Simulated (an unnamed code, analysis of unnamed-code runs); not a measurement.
# Preparing BeH2 (Ibam) as a host crystal, part 3 of 3

Aim: the runs on the perfect crystal BeH2 (Ibam) that a defect calculation needs first.

unnamed code; plane-wave PAW DFT, LDA; relaxation of the host's cell and atoms (the session's first sound run).

So far: Starting point; Host cell relaxation; Primitive cell on a dense mesh; Self-consistent run; Defect free supercell relaxed from its symmetric sites.

**6. Defect free supercell relaxed from displaced atoms**

This step: plane-wave PAW DFT, LDA; relaxation of the defect-free supercell from random displacements, a test of the host's stability (unnamed code).

Contents of pristine.rattled/input.yaml:

```yaml
crystal:
  lattice:
    - [0.0, 8.6344142537, 7.4325797183]
    - [3.9141278103, 0.0, 7.4325797183]
    - [3.9141278103, 8.6344142537, 0.0]
  atoms:
    - { symbol: Be, position: [0.125, 0.625, 0.375] }
    - { symbol: Be, position: [0.375, 0.875, 0.625] }
    - { symbol: Be, position: [0.625, 0.125, 0.875] }
    - { symbol: Be, position: [0.875, 0.375, 0.125] }
    - { symbol: Be, position: [0.125, 0.625, 0.875] }
    - { symbol: Be, position: [0.375, 0.875, 0.125] }
    - { symbol: Be, position: [0.625, 0.125, 0.375] }
    - { symbol: Be, position: [0.875, 0.375, 0.625] }
    - { symbol: Be, position: [0.0236795842, 0.4763204158, 0.6444564876] }
    - { symbol: Be, position: [0.2736795842, 0.7263204158, 0.8944564876] }
    - { symbol: Be, position: [0.5236795842, 0.9763204158, 0.1444564876] }
    - { symbol: Be, position: [0.7736795842, 0.2263204158, 0.3944564876] }
    - { symbol: Be, position: [0.1444564876, 0.3555435124, 0.0236795842] }
    - { symbol: Be, position: [0.3944564876, 0.6055435124, 0.2736795842] }
    - { symbol: Be, position: [0.6444564876, 0.8555435124, 0.5236795842] }
    - { symbol: Be, position: [0.8944564876, 0.1055435124, 0.7736795842] }
    - { symbol: Be, position: [0.1055435124, 0.8944564876, 0.2263204158] }
    - { symbol: Be, position: [0.3555435124, 0.1444564876, 0.4763204158] }
    - { symbol: Be, position: [0.6055435124, 0.3944564876, 0.7263204158] }
    - { symbol: Be, position: [0.8555435124, 0.6444564876, 0.9763204158] }
    - { symbol: Be, position: [0.2263204158, 0.7736795842, 0.6055435124] }
    - { symbol: Be, position: [0.4763204158, 0.0236795842, 0.8555435124] }
    - { symbol: Be, position: [0.7263204158, 0.2736795842, 0.1055435124] }
    - { symbol: Be, position: [0.9763204158, 0.5236795842, 0.3555435124] }
    - { symbol: H, position: [0.1591518103, 0.9956370192, 0.2512832536] }
    - { symbol: H, position: [0.4091518103, 0.2456370192, 0.5012832536] }
    - { symbol: H, position: [0.6591518103, 0.4956370192, 0.7512832536] }
    - { symbol: H, position: [0.9091518103, 0.7456370192, 1.0012832536] }
    - { symbol: H, position: [0.0043629808, 0.8408481897, 0.4060720831] }
    - { symbol: H, position: [0.2543629808, 0.0908481897, 0.6560720831] }
    - { symbol: H, position: [0.5043629808, 0.3408481897, 0.9060720831] }
    - { symbol: H, position: [0.7543629808, 0.5908481897, 0.1560720831] }
    - { symbol: H, position: [0.2512832536, 0.5939279169, 0.6591518103] }
    - { symbol: H, position: [0.5012832536, 0.8439279169, 0.9091518103] }
    - { symbol: H, position: [0.7512832536, 0.0939279169, 0.1591518103] }
    - { symbol: H, position: [1.0012832536, 0.3439279169, 0.4091518103] }
    - { symbol: H, position: [0.0939279169, 0.7512832536, 0.9956370192] }
    - { symbol: H, position: [0.3439279169, 1.0012832536, 0.2456370192] }
    - { symbol: H, position: [0.5939279169, 0.2512832536, 0.4956370192] }
    - { symbol: H, position: [0.8439279169, 0.5012832536, 0.7456370192] }
    - { symbol: H, position: [0.2171348294, 0.7828651706, 0.4609412419] }
    - { symbol: H, position: [0.4671348294, 0.0328651706, 0.7109412419] }
    - { symbol: H, position: [0.7171348294, 0.2828651706, 0.9609412419] }
    - { symbol: H, position: [0.9671348294, 0.5328651706, 0.2109412419] }
    - { symbol: H, position: [0.2109412419, 0.2890587581, 0.4671348294] }
    - { symbol: H, position: [0.4609412419, 0.5390587581, 0.7171348294] }
    - { symbol: H, position: [0.7109412419, 0.7890587581, 0.9671348294] }
    - { symbol: H, position: [0.9609412419, 0.0390587581, 0.2171348294] }
    - { symbol: H, position: [0.0328651706, 0.4671348294, 0.7890587581] }
    - { symbol: H, position: [0.2828651706, 0.7171348294, 0.0390587581] }
    - { symbol: H, position: [0.5328651706, 0.9671348294, 0.2890587581] }
    - { symbol: H, position: [0.7828651706, 0.2171348294, 0.5390587581] }
    - { symbol: H, position: [0.0390587581, 0.9609412419, 0.7828651706] }
    - { symbol: H, position: [0.2890587581, 0.2109412419, 0.0328651706] }
    - { symbol: H, position: [0.5390587581, 0.4609412419, 0.2828651706] }
    - { symbol: H, position: [0.7890587581, 0.7109412419, 0.5328651706] }
    - { symbol: H, position: [0.1560720831, 0.4987167464, 0.2543629808] }
    - { symbol: H, position: [0.4060720831, 0.7487167464, 0.5043629808] }
    - { symbol: H, position: [0.6560720831, -0.0012832536, 0.7543629808] }
    - { symbol: H, position: [0.9060720831, 0.2487167464, 0.0043629808] }
    - { symbol: H, position: [-0.0012832536, 0.6560720831, 0.5908481897] }
    - { symbol: H, position: [0.2487167464, 0.9060720831, 0.8408481897] }
    - { symbol: H, position: [0.4987167464, 0.1560720831, 0.0908481897] }
    - { symbol: H, position: [0.7487167464, 0.4060720831, 0.3408481897] }
    - { symbol: H, position: [0.2456370192, 0.4091518103, 0.8439279169] }
    - { symbol: H, position: [0.4956370192, 0.6591518103, 0.0939279169] }
    - { symbol: H, position: [0.7456370192, 0.9091518103, 0.3439279169] }
    - { symbol: H, position: [0.9956370192, 0.1591518103, 0.5939279169] }
    - { symbol: H, position: [0.0908481897, 0.2543629808, -0.0012832536] }
    - { symbol: H, position: [0.3408481897, 0.5043629808, 0.2487167464] }
    - { symbol: H, position: [0.5908481897, 0.7543629808, 0.4987167464] }
    - { symbol: H, position: [0.8408481897, 0.0043629808, 0.7487167464] }
basis:
  ecutwfc: 420
  xc_grid: 2
hamiltonian:
  xc: lda
kpoints:
  mp_grid: { grid: [1, 1, 1] }
scf:
  occupations: { method: fermi_dirac, width: 0.01 }
  max_iter: 80
output:
  forces: true
relax:
  f_tol: 0.01
  max_steps: 120
  random_displacement: { amplitude: 0.08, seed: 57 }
checkpoint:
  write: "../pristine.rattled.run"
  compress: false
  write_wavefunctions: false
  write_every: 100000
```

On the command line:

```sh
$ dft run input.yaml --threads 4 --pin off --max-ram 7536MiB --backend cpu --events-out ev --progress --plain --runs-dir out
```

Numbers of over 12 decimals in the logs are rounded to 6 here.

Output:

```text
[...]
Crystal: 72 atoms, lattice volume = 502.386 Å³
Basis set: ecut = 420 eV, 9757 PW (Γ), exchange–correlation on 160×120×128 points (8 copies of the dense FFT grid, shifted against one another)
Bands: 120, of which v1, the nominal top of the filled ones, is band 48 counted from 1 (47 counted from 0)
Symmetry: 1 space group operations
k-points: 1
[...]
SCF iter   1: F=—  HF=-2867.825563 eV  |F-HF|=—  |Δ(HF+E_count)|=         —  Δρ=1.33e-2  dr2=5.85e-1  ethr=1.77e-3  ⟨swp⟩=7.0  Hψ=646  notcnv=0  defer=35
[...]
SCF iter   6: F=-2867.619670 eV  HF=-2867.619670 eV  |F-HF|=3.46e-9  |Δ(HF+E_count)|=   7.97e-8  Δρ=2.19e-6  dr2=3.03e-8  ethr=8.38e-10  ⟨swp⟩=2.0  Hψ=225  notcnv=0
SCF 1 converged in 6 iterations: F = -2867.619670 eV  dr2 = 3.03e-8
[...]
relax step   1: F+E_penalty+E_count = -2867.61966968 eV  Δ(F+E_penalty+E_count) = +0.000e0 eV  max|allowed force component| = 1.884e0 eV/Å  Δτ_max = 0.0000 Å  (6 SCF iters, dr2 threshold 2.50e-6 eV, accepted)
[...]
relax step   2: F+E_penalty+E_count = -2869.33596355 eV  Δ(F+E_penalty+E_count) = -1.716e0 eV  max|allowed force component| = 8.595e-1 eV/Å  Δτ_max = 0.0875 Å  (5 SCF iters, dr2 threshold 1.00e-4 eV, accepted)
relax step   3: F+E_penalty+E_count = -2869.67670613 eV  Δ(F+E_penalty+E_count) = -3.407e-1 eV  max|allowed force component| = 1.662e-2 eV/Å  Δτ_max = 0.0649 Å  (4 SCF iters, dr2 threshold 4.62e-5 eV, accepted)
relax step   4: F+E_penalty+E_count = -2869.67670731 eV  Δ(F+E_penalty+E_count) = -1.175e-6 eV  max|allowed force component| = 1.665e-2 eV/Å  Δτ_max = 0.0000 Å  (3 SCF iters, accepted)
SCF iter   1: F=—  HF=-2869.679295 eV  |F-HF|=—  |Δ(HF+E_count)|=         —  Δρ=1.18e-3  dr2=4.30e-3  ethr=6.45e-5  ⟨swp⟩=4.0  Hψ=268  notcnv=0  defer=68
[...]
SCF iter   5: F=-2869.678042 eV  HF=-2869.678042 eV  |F-HF|=6.59e-11  |Δ(HF+E_count)|=   3.20e-8  Δρ=6.11e-7  dr2=2.24e-9  ethr=1.04e-10  ⟨swp⟩=3.0  Hψ=220  notcnv=0
SCF 5 converged in 5 iterations: F = -2869.678042 eV  dr2 = 2.24e-9
relax step   5: F+E_penalty+E_count = -2869.67804242 eV  Δ(F+E_penalty+E_count) = -1.335e-3 eV  max|allowed force component| = 1.911e-3 eV/Å  Δτ_max = 0.0174 Å  (5 SCF iters, accepted)
SCF converged after 5 iterations
Free energy (F): -2869.678042 eV
[...]
Internal energy: -2869.678042 eV  (E = F + TS)
E sigma→0 (E₀):  -2869.678042 eV
Fermi energy:    1.673005 eV
[...]
--- Forces (eV/Å), atoms counted from 1 ---
  atom   1  Be    -0.00020117     0.00077386    -0.00033861
  atom   2  Be    -0.00031579    -0.00106616     0.00050798
  atom   3  Be     0.00026189     0.00090173    -0.00067546
  atom   4  Be     0.00116071    -0.00024729     0.00099698
  atom   5  Be     0.00032414    -0.00137764    -0.00067027
  atom   6  Be    -0.00021783     0.00005895    -0.00070377
  atom   7  Be    -0.00086837     0.00007471    -0.00019713
  atom   8  Be     0.00039489     0.00029594    -0.00055420
  atom   9  Be    -0.00141657    -0.00018774    -0.00105933
  atom  10  Be     0.00068857     0.00031332    -0.00004302
  atom  11  Be    -0.00020498    -0.00032554    -0.00001640
  atom  12  Be     0.00031565    -0.00081516    -0.00011385
  atom  13  Be    -0.00025984    -0.00007216     0.00097717
  atom  14  Be     0.00044083    -0.00057121    -0.00083843
  atom  15  Be     0.00023332     0.00082080     0.00016310
  atom  16  Be     0.00002386    -0.00000978    -0.00011094
  atom  17  Be     0.00000679    -0.00095163    -0.00116909
  atom  18  Be    -0.00066102     0.00052042    -0.00091972
  atom  19  Be     0.00009560    -0.00052957     0.00048968
  atom  20  Be     0.00092426     0.00079660     0.00008431
  atom  21  Be    -0.00042894    -0.00071509     0.00020561
  atom  22  Be    -0.00051636     0.00001765     0.00010908
  atom  23  Be    -0.00074042     0.00103351    -0.00077811
  atom  24  Be    -0.00003587    -0.00016753     0.00044074
  atom  25  H     -0.00017002     0.00158048    -0.00061868
  atom  26  H      0.00033930     0.00035478    -0.00040084
  atom  27  H      0.00030178    -0.00089703     0.00019275
  atom  28  H     -0.00099606    -0.00014862     0.00041726
  atom  29  H     -0.00018003    -0.00116216    -0.00025934
  atom  30  H     -0.00034569    -0.00171109    -0.00062216
  atom  31  H     -0.00008665     0.00086793     0.00084221
  atom  32  H     -0.00000648    -0.00042347     0.00002168
  atom  33  H      0.00037351    -0.00035274    -0.00046453
  atom  34  H      0.00062497    -0.00089866    -0.00036534
  atom  35  H     -0.00019939     0.00010860     0.00037356
  atom  36  H      0.00062916    -0.00005258     0.00013729
  atom  37  H      0.00053371     0.00051700    -0.00003194
  atom  38  H     -0.00019071    -0.00016658    -0.00033880
  atom  39  H     -0.00030596    -0.00077383     0.00043737
  atom  40  H     -0.00046335    -0.00014641    -0.00070444
[...]
atom  61  H      0.00039010    -0.00099309    -0.00014649
  atom  62  H     -0.00074754     0.00024635     0.00100949
  atom  63  H     -0.00069712    -0.00003121    -0.00018616
  atom  64  H      0.00041882     0.00114439     0.00084067
  atom  65  H      0.00040925     0.00039512     0.00029390
  atom  66  H      0.00032628     0.00020032     0.00041186
  atom  67  H     -0.00052012     0.00005175     0.00055822
  atom  68  H      0.00042996    -0.00035535    -0.00115225
  atom  69  H     -0.00009781     0.00050773    -0.00038442
  atom  70  H      0.00065318     0.00006603    -0.00071651
  atom  71  H     -0.00100133    -0.00065049     0.00054664
  atom  72  H     -0.00069181     0.00123585     0.00014109
  max |Σ_I F_I| component: 3.17e-6 eV/Å
--- Relaxed structure (5 steps of the walk, 5 accepted, 0 SCFs on fresh bases) ---
  F+E_penalty+E_count = -2869.67804242 eV   max|allowed force component| = 1.911e-3 eV/Å
  atoms:
    - { symbol: Be, position: [0.125702, 0.625432, 0.373948] }
    - { symbol: Be, position: [0.375438, 0.875514, 0.624211] }
    - { symbol: Be, position: [0.625365, 0.125694, 0.874009] }
    - { symbol: Be, position: [0.875499, 0.375418, 0.123905] }
    - { symbol: Be, position: [0.125759, 0.625185, 0.874104] }
    - { symbol: Be, position: [0.375658, 0.875469, 0.124108] }
    - { symbol: Be, position: [0.625462, 0.125513, 0.374313] }
    - { symbol: Be, position: [0.875692, 0.375407, 0.624189] }
    - { symbol: Be, position: [0.027616, 0.473571, 0.639838] }
    - { symbol: Be, position: [0.277591, 0.723432, 0.889846] }
    - { symbol: Be, position: [0.527646, 0.973544, 0.139798] }
    - { symbol: Be, position: [0.777639, 0.223350, 0.389795] }
    - { symbol: Be, position: [0.141207, 0.359548, 0.026262] }
    - { symbol: Be, position: [0.391365, 0.609634, 0.276114] }
    - { symbol: Be, position: [0.641145, 0.859614, 0.526289] }
    - { symbol: Be, position: [0.891231, 0.109685, 0.776150] }
    - { symbol: Be, position: [0.109969, 0.891203, 0.221955] }
    - { symbol: Be, position: [0.359831, 0.141358, 0.472096] }
    - { symbol: Be, position: [0.609863, 0.391280, 0.722005] }
    - { symbol: Be, position: [0.859870, 0.641241, 0.972032] }
    - { symbol: Be, position: [0.223468, 0.777398, 0.608433] }
    - { symbol: Be, position: [0.473470, 0.027382, 0.858449] }
    - { symbol: Be, position: [0.723528, 0.277456, 0.108344] }
    - { symbol: Be, position: [0.973510, 0.527436, 0.358414] }
    - { symbol: H, position: [0.161025, 0.994328, 0.248366] }
    - { symbol: H, position: [0.410833, 0.244538, 0.498539] }
    - { symbol: H, position: [0.660975, 0.493896, 0.749020] }
    - { symbol: H, position: [0.911033, 0.744028, 0.998716] }
    - { symbol: H, position: [0.007017, 0.840147, 0.402622] }
    - { symbol: H, position: [0.257044, 0.090231, 0.652770] }
    - { symbol: H, position: [0.506395, 0.340308, 0.902550] }
    - { symbol: H, position: [0.756781, 0.590154, 0.152621] }
    - { symbol: H, position: [0.250539, 0.596567, 0.659369] }
    - { symbol: H, position: [0.500580, 0.846545, 0.909338] }
    - { symbol: H, position: [0.750282, 0.096835, 0.159595] }
    - { symbol: H, position: [1.000103, 0.346805, 0.409530] }
    - { symbol: H, position: [0.097134, 0.749565, 0.992985] }
    - { symbol: H, position: [0.347060, 0.999926, 0.242918] }
    - { symbol: H, position: [0.597037, 0.249563, 0.493282] }
    - { symbol: H, position: [0.846927, 0.500241, 0.742878] }
    - { symbol: H, position: [0.217596, 0.783022, 0.461472] }
    - { symbol: H, position: [0.467487, 0.033028, 0.711605] }
    - { symbol: H, position: [0.717456, 0.282967, 0.961594] }
    - { symbol: H, position: [0.967651, 0.533118, 0.211441] }
    - { symbol: H, position: [0.212681, 0.288271, 0.466412] }
    - { symbol: H, position: [0.463059, 0.538593, 0.715973] }
    - { symbol: H, position: [0.712915, 0.788431, 0.966161] }
    - { symbol: H, position: [0.962841, 0.038171, 0.216234] }
    - { symbol: H, position: [0.033469, 0.467749, 0.786816] }
    - { symbol: H, position: [0.283476, 0.717596, 0.036817] }
    - { symbol: H, position: [0.533436, 0.967869, 0.286831] }
    - { symbol: H, position: [0.783658, 0.217966, 0.536573] }
    - { symbol: H, position: [0.037885, 0.962218, 0.782315] }
    - { symbol: H, position: [0.288020, 0.212270, 0.032301] }
    - { symbol: H, position: [0.538452, 0.462677, 0.281878] }
    - { symbol: H, position: [0.788361, 0.712674, 0.531892] }
    - { symbol: H, position: [0.154131, 0.500973, 0.255316] }
    - { symbol: H, position: [0.403839, 0.751534, 0.505206] }
    - { symbol: H, position: [0.653974, 0.001186, 0.755243] }
    - { symbol: H, position: [0.904217, 0.251046, 0.004870] }
    - { symbol: H, position: [0.001253, 0.654080, 0.588627] }
    - { symbol: H, position: [0.250441, 0.904294, 0.838990] }
    - { symbol: H, position: [0.500985, 0.154199, 0.088669] }
    - { symbol: H, position: [0.750666, 0.404045, 0.338609] }
    - { symbol: H, position: [0.244428, 0.410496, 0.845583] }
    - { symbol: H, position: [0.494322, 0.660803, 0.095571] }
    - { symbol: H, position: [0.743935, 0.910790, 0.345688] }
    - { symbol: H, position: [0.994680, 0.160774, 0.595684] }
    - { symbol: H, position: [0.090108, 0.256700, -0.000444] }
    - { symbol: H, position: [0.340436, 0.506614, 0.249300] }
    - { symbol: H, position: [0.590094, 0.756444, 0.499930] }
    - { symbol: H, position: [0.840093, 0.007168, 0.749055] }
```

Run time: 3.9 s. Hardware: 4 threads of Intel Xeon Platinum 8488C (Sapphire Rapids), shared host; peak memory 0.58 GiB.

Relaxation path:

```csv
step,energy less that of the first step (eV),largest force component (eV/Å)
1,0.0000,1.8843
2,-1.7163,0.8595
3,-2.0570,0.0166
4,-2.0570,0.0166
5,-2.0584,0.0019
```

The atoms that moved most (Å, from the sites as typed, ahead of the random displacement, the mean shift of all atoms taken out):

```csv
atom,dx,dy,dz,length
Be12,-0.028,-0.003,0.000,0.028
Be17,-0.028,0.003,0.001,0.028
Be15,0.028,-0.003,-0.002,0.028
Be24,0.028,0.003,0.000,0.028
Be16,0.028,-0.004,-0.001,0.028
Be20,-0.028,0.003,0.001,0.028
Be22,0.028,0.003,-0.001,0.028
Be10,-0.028,-0.003,0.000,0.028
```

The relaxation ends 29 meV an atom lower than the displaced start, with a largest force component of 0.0019 eV/Å.

**7. Results**

| Property | Result |
| --- | --- |
| primitive cell vectors, lengths | 6.023, 6.023, 6.023 Å |
| supercell relaxed in its symmetry less the displaced and relaxed one | 0.000 eV |
| energy an atom at the zone centre alone less that on the dense mesh | 0.019 eV |

In words: Step 2: First to last step the energy falls by 0.155 eV, across changes of basis; the largest move, 0.12 Å, is that of H11 and 3 other atoms alike. Step 5: From the first step to the last the energy fell by 0.052 eV, and the largest move was 0.027 Å (Be10 and 15 other atoms alike). Step 6: The energy fell by 2.058 eV from the randomly displaced start; against the sites as typed, Be12 ends farthest off, by 0.03 Å, once the mean shift is taken out. The displaced cell ends within 0.01 eV of the symmetric one relaxed in its symmetry, so no lower structure shows in this supercell. All at zero temperature.

[Logs are printed without paths, hosts, clocks, repeated set-up lines and the standing remarks that a program may print on its own settings, such as how far it seeks lower states.]

[Hosts, paths, dates, database ids (printed as entryN), source tags and the programs' standing remarks are cut or masked in the printed files.]

[Runs of the host that timed out are not shown.]

[For some hosts the program warned that the k-mesh of the response run may be too coarse for force constants and the static dielectric constant; such warnings are not always shown.]
